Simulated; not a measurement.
## GaN (F-43m): energy less the reference against volume, fitted and tested on a withheld row

System: GaN (F-43m), 1 N and 1 Ga in the cell. From the study “GaN (F-43m): zone-centre modes under pressure”.

Method: DFT LDA, scalar-relativistic, plane waves, PAW; PAW set soft_1. Settings shared by all rows: cutoff 420 eV. The PAW files were made for PBE; the program adapts parts of them to the functional of the run, but their partial waves stay those of PBE, an approximation that was not tested in this session. Only the zone centre was solved, so an instability at another wavevector cannot show here.

Each row is one cell with its response, relaxed at fixed volume as far as symmetry leaves anything free; energies are extrapolated to zero smearing, and E0 is that at rest; shape and atoms are relaxed in each cell where symmetry leaves them free.

The table, with one value held back:

| volume (Å³/atom) | energy less the reference (meV/atom) |
| --- | --- |
| 9.9485 | 84.16 |
| 10.17 | 51.80 |
| 10.391 | ? |
| 10.612 | 12.03 |
| 10.833 | 2.94 |
| 10.943 | 0.75 |
| 11.054 | 0.00 |
| 11.275 | 2.72 |
| 11.496 | 10.44 |
| 11.717 | 22.62 |

**Question.** Fit the rows given and predict the energy less the reference at volume = 10.391 Å³/atom.

**Law.** Energy against volume follows the Birch–Murnaghan form, which is a polynomial in the Eulerian strain: third order, a cubic in t = (V/10.943)^(−2/3) − 1. In symbols, E = c0 + c1 t + c2 t² + c3 t³, with energy less the reference in meV/atom.

**Fit.** Least squares on 9 rows gives c0 = 0.74983, c1 = 214.476, c2 = 15960.7 and c3 = 2523.16.

| volume (Å³/atom) | t | computed | fit | computed − fit |
| --- | --- | --- | --- | --- |
| 9.9485 | 0.06558 | 84.16 | 84.168 | -0.008 |
| 10.17 | 0.050051 | 51.80 | 51.784 | 0.016 |
| 10.612 | 0.020687 | 12.03 | 12.040 | -0.010 |
| 10.833 | 0.006758 | 2.94 | 2.929 | 0.011 |
| 10.943 | 0 | 0.75 | 0.750 | 0.000 |
| 11.054 | -0.0067057 | 0.00 | 0.029 | -0.029 |
| 11.275 | -0.019728 | 2.72 | 2.711 | 0.009 |
| 11.496 | -0.032332 | 10.44 | 10.415 | 0.025 |
| 11.717 | -0.044538 | 22.62 | 22.635 | -0.015 |

The slope vanishes at t = -0.00673, so the minimum lies at V = 10.943 × (1 + t)^(−3/2) = 11.05 Å³/atom. There B = V d²E/dV² = (4/9)(1 + t)² (d²E/dt²) / V = 202 GPa.

**Prediction.** At volume = 10.391 Å³/atom, t = 0.035109, so the law predicts 28.063 meV/atom. The computed value is 28.06 meV/atom, within one unit of its last digit of the prediction. The row lies between fitted rows, so this is an interpolation. The miss is of the size of the rounding of the printed values.

Wall times in the study that this comes from, which may hold more runs than are used here (LDA, GaN, 2 atoms, cutoff 420 eV), all on 4 threads of Intel Xeon Platinum 8581C at 2.30GHz (Emerald Rapids), shared host:

| run | k-mesh | runs | wall time |
| --- | --- | --- | --- |
| cell relaxation | 10×10×10 | 1 | 3.4 s |
| cell relaxation | 12×12×12 | 1 | 0.87 s |
| DFPT phonons and Raman tensors | 12×12×12 | 1 | 39 s |
| SCF | 12×12×12 | 9 | 0.44 to 0.48 s each |
| DFPT phonons | 12×12×12 | 9 | 11 to 12 s each |

[Hosts, paths, dates, database ids (printed as entryN), source tags and the programs' standing remarks are cut or masked in the printed files.]
